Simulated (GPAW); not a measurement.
# CuCl (Nantokite): one start, several treatments of the self-energy

Wanted: the gap of CuCl (Nantokite) under several approximations, with cost.

Calculated with GPAW 26.7.0; PBE and many-body steps on it, plane waves.

Report form: the programs' logs are mostly left out.

The database entry behind the starting cell differs from later determinations by our own check (0.1 to 0.3 % short, probably kX units), so it need not match the best structure at ambient conditions.

### Step 1. Starting point

The structure is cubic, space group F-43m (No. 216). Conventional cell: a = 5.406 Å, b = 5.406 Å, c = 5.406 Å, α = 90.00°, β = 90.00°, γ = 90.00°. Nearest to Cu lie 4 Cl at 2.34 Å. Nearest to Cl lie 4 Cu at 2.34 Å. Farther neighbours and most contacts between anions are not listed.

As a file:

```xyz
2
Lattice="0.0000 2.7028 2.7028 2.7028 0.0000 2.7028 2.7028 2.7028 0.0000" Properties=species:S:1:pos:R:3 pbc="T T T"
Cu    0.0000    0.0000    0.0000
Cl    1.3514    1.3514    1.3514
```

The cell and positions come from the Crystallography Open Database and are kept as given unless a step says otherwise.

### Step 2. Empty states on the mesh, 6×6×6 mesh, 217 bands

This step: GPAW 26.7.0; DFT, PBE, plane waves, PAW.

The sums over transitions need many empty states on a uniform mesh; this step solves for them.

run.py

```python
import json
import numpy as np
from gpaw.mpi import world
from gpaw import GPAW

calc = GPAW('gs.gpw').fixed_density(kpts={'size': (6, 6, 6), 'gamma': True},
    parallel={'domain': 1, 'band': 1},
    txt='nscf.txt')
calc.diagonalize_full_hamiltonian(nbands=217)
calc.write('full.gpw', mode='all')
res = {}
kpts = calc.get_ibz_k_points()
res['kpts'] = kpts
res['eigenvalues'] = [calc.get_eigenvalues(kpt=k) for k in range(len(kpts))]
res['n_electrons'] = calc.get_number_of_electrons()

if world.rank == 0:
    with open('result.json', 'w') as f:
        json.dump(res, f, default=lambda x: x.tolist())
```

Launch:

```console
$ mpirun -n 4 gpaw python run.py
```

Elapsed: 8.9 s, on 4 MPI ranks of AMD EPYC 9R45, shared host; peak memory 1.4 GiB; 34 s of CPU time.

Numbers from this step:

* gap: 0.5426 eV
* k of the valence top: 0, 0, 0
* k of the conduction bottom: 0, 0, 0
* least direct gap: 0.5426 eV
* k points computed: 16
* lowest point of the top converged band, above the valence top: 165.5594 eV

On this mesh the gap is 0.543 eV.

### Step 3. G0W0, Godby-Needs plasmon pole

Now the one-shot GW correction: screening in the RPA, then the self-energy of the levels asked for.

This step: G0W0 with a vertex from the rALDA kernel on PBE, plane waves, PAW.

run.py

```python
import json
import numpy as np
from gpaw.mpi import world
from gpaw.response.g0w0 import G0W0

gw = G0W0('full.gpw',
    filename='gw',
    kpts=[0],
    bands=(7, 11),
    ecut=175,
    nbands=207,
    integrate_gamma='WS',
    ppa=True,
    xc='rALDA',
    fxc_mode=None,
    fxc_modes=['GWP', 'GWS', 'GWG'],
    do_GW_too=True)
gw.calculate()
res = {mode: {k: v for k, v in r.items() if k != 'sigma_eskwn'}
       for mode, r in gw.all_results.items()}

if world.rank == 0:
    with open('result.json', 'w') as f:
        json.dump(res, f, default=lambda x: x.tolist())
```

Launch:

```console
$ mpirun -n 4 gpaw python run.py
```

The job ended after 7.8 min (4 MPI ranks; peak memory 3.8 GiB; 31 min of CPU time).

Numbers from this step:

- gap with the vertex in the polarisability: 1.177 eV
- gap with the vertex in the self-energy: 2.108 eV
- gap with the vertex in both: 1.818 eV
- G0W0 gap on the points computed: 1.517 eV
- least direct G0W0 gap on the computed points: 1.517 eV
- Z at the valence top: 0.7304
- Z at the conduction bottom: 0.8193
- starting gap on the mesh: 0.5426 eV
- k of the valence top: 0, 0, 0
- k of the conduction bottom: 0, 0, 0

The gap on the mesh goes from 0.54 eV to 1.52 eV, a correction of +0.97 eV.

### Step 4. G0W0 with rALDA vertex

run.py, as its differences from that of step 3:

```diff
@@ -9,4 +9,4 @@
     bands=(7, 11),
-    ecut=175,
-    nbands=207,
+    ecut=105,
+    nbands=96,
     integrate_gamma='WS',
@@ -14,5 +14,3 @@
     xc='rALDA',
-    fxc_mode=None,
-    fxc_modes=['GWP', 'GWS', 'GWG'],
-    do_GW_too=True)
+    fxc_mode='GWG')
 gw.calculate()
```

Launch:

```console
$ mpirun -n 4 gpaw python run.py
```

It took 1.7 min on 4 MPI ranks; peak memory 2.4 GiB; 6.8 min of CPU time.

Numbers from this step:

| Item | Value |
| --- | --- |
| quasiparticle gap on the points computed | 1.993 eV |
| least direct quasiparticle gap on the computed points | 1.993 eV |
| Z at the valence top | 0.7374 |
| Z at the conduction bottom | 0.8310 |
| starting gap on the mesh | 0.5426 eV |
| k of the valence top | 0, 0, 0 |
| k of the conduction bottom | 0, 0, 0 |

Against G0W0 in GPAW (6×6×6 mesh, 207 bands, screening to 175 eV, Godby-Needs plasmon pole), the gap moves by +0.476 eV.

### Step 5. Side by side

Times are wall times on 4 MPI ranks of AMD EPYC 9R45, shared host, good to a factor of about two.

| run | mesh | bands | screening cutoff (eV) | DFT gap (eV) | gap on the mesh (eV) | direct (eV) | time |
| --- | --- | --- | --- | --- | --- | --- | --- |
| G0W0, Godby-Needs plasmon pole | 6×6×6 | 207 | 175 | 0.543 | 1.517 | 1.517 | 7.8 min |
| G0W0 with rALDA vertex | 6×6×6 | 96 | 105 | 0.543 | 1.993 | 1.993 | 1.7 min |

### Step 6. Outcome

- G0W0, Godby-Needs plasmon pole: 1.517 eV
- G0W0 with rALDA vertex: 1.993 eV
- known limits: not at the basis limit; d shell near the gap, gap tends to lie low; coarse k mesh

**Reading.** G0W0 with rALDA vertex: +0.476 eV against G0W0, Godby-Needs plasmon pole, at other bands or cutoff, so not like for like. With the rALDA kernel as a vertex the gap is 1.18 eV (in the polarisability), 2.11 eV (in the self-energy) and 1.82 eV (in both), against 1.52 eV without. Bands and cutoff are finite, so the gap is not at the basis limit. The miss can reach some tenths of an eV and take either sign; the mesh is an error of its own. These stock PAW sets were not made for GW. In the G0W0 runs levels were corrected at 1 k point alone, so a gap called «on the mesh» is the least over those, and an edge elsewhere would be missed. The 6×6×6 mesh is coarse for this cell, which bears on the long-range parts of exchange and screening. A d shell, filled or nearly so, lies near the gap. One-shot GW converges very slowly in bands there, not always from below, and on a semilocal start the gap tends to come out low; starts rich in exact exchange can overshoot instead.

[Paths, hosts, dates, memory and timing lines, banners, echoed tables and standing remarks are left out of the program output.]

[Logs are printed without paths, hosts, clocks, repeated set-up lines and the standing remarks that a program may print on its own settings, such as how far it seeks lower states.]

[Runs of the session that timed out or met a known fault of the program may be left out.]

[Hosts, paths, dates, database ids (printed as entryN), source tags and the programs' standing remarks are cut or masked in the printed files.]
